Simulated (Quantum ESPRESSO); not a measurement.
BaF2 (Frankdicksonite): zone-centre phonons. Symmetry: Fm-3m, No. 225, cubic system. The conventional cell has a = 6.272 Å, b = 6.272 Å, c = 6.272 Å, α = 90.00°, β = 90.00°, γ = 90.00°. Nearest to Ba lie 8 F at 2.72 Å. Nearest to F lie 4 Ba at 2.72 Å. Farther neighbours and most contacts between anions are not listed. The calculation used DFT PBE, scalar-relativistic, plane waves, GBRV ultrasoft pseudopotentials in Quantum ESPRESSO 7.5, with cutoff 55 Ry, 8×8×8 k-mesh, fixed occupations, response threshold 1.00e-18, field response on, q point (0, 0, 0) in one of its runs. The space group after relaxation is Fm-3m. The volume per atom is 20.6 Å³. The gap on the k-mesh is 6.65 eV, the highest optical zone-centre mode (no LO-TO term) is 231.0 cm⁻¹ and the lowest optical zone-centre mode is 166.5 cm⁻¹. The highest mode moved by the LO-TO term is 323.2 cm⁻¹, the mean high-frequency dielectric constant is 2.33 and the largest Born charge in size (third of the trace) is 2.58 e. The mean static dielectric constant is 8.77. The imaginary optical modes at the zone centre (no q mesh in this session) are none. At the PBE level the optical modes of BaF2 (Frankdicksonite) at the zone centre (no LO-TO term) run from 167 to 231 cm⁻¹. Along the directions run, the highest mode that the macroscopic field moves lies at 323 cm⁻¹. These are harmonic frequencies at zero temperature: anharmonic shifts and linewidths and thermal expansion are left out. Spin-orbit coupling is left out, which can matter for the heavy elements here.

```xyz
3
Lattice="-3.1358 0.0000 3.1358 0.0000 3.1358 3.1358 -3.1358 3.1358 0.0000" Properties=species:S:1:pos:R:3 pbc="T T T"
Ba    0.0000    0.0000    0.0000
F    -4.7037    4.7037    4.7037
F    -1.5679    1.5679    1.5679
```

Measured cost of this study's runs, whether or not they are used above (PBE, BaF2, 3 atoms), on shared hosts:

| program | run | k-mesh | cutoff | hardware | runs | wall time |
| --- | --- | --- | --- | --- | --- | --- |
| Quantum ESPRESSO's pw.x | SCF | 6×6×6 | 55 Ry | 4 MPI ranks of Arm Neoverse V2 | 1 | 6.5 s |
| Quantum ESPRESSO's pw.x | cell relaxation | 6×6×6 | 66 Ry | 4 MPI ranks of Arm Neoverse V2 | 1 | 61 s |
| Quantum ESPRESSO's pw.x | SCF | 8×8×8 | 55 Ry | 4 MPI ranks of Arm Neoverse V2 | 7 | 13 to 55 s each |
| Quantum ESPRESSO's ph.x | phonons by linear response | 8×8×8 | 55 Ry | 4 MPI ranks of Arm Neoverse V2 | 5 | 3.1 to 4.3 min each |
| Quantum ESPRESSO's dynmat.x | zone-centre modes, IR and Raman | 8×8×8 | 55 Ry | 1 thread of Arm Neoverse V2 | 2 | 0.47 s each |

Each time is that of one step. Some steps read the files of earlier runs, which need not all be listed here.

[Host names and launcher messages were left out of these logs when they were recorded.]

[Logs are printed without paths, hosts, clocks, repeated set-up lines and the standing remarks that a program may print on its own settings, such as how far it seeks lower states.]

[Hosts, paths, dates, database ids (printed as entryN), source tags and the programs' standing remarks are cut or masked in the printed files.]
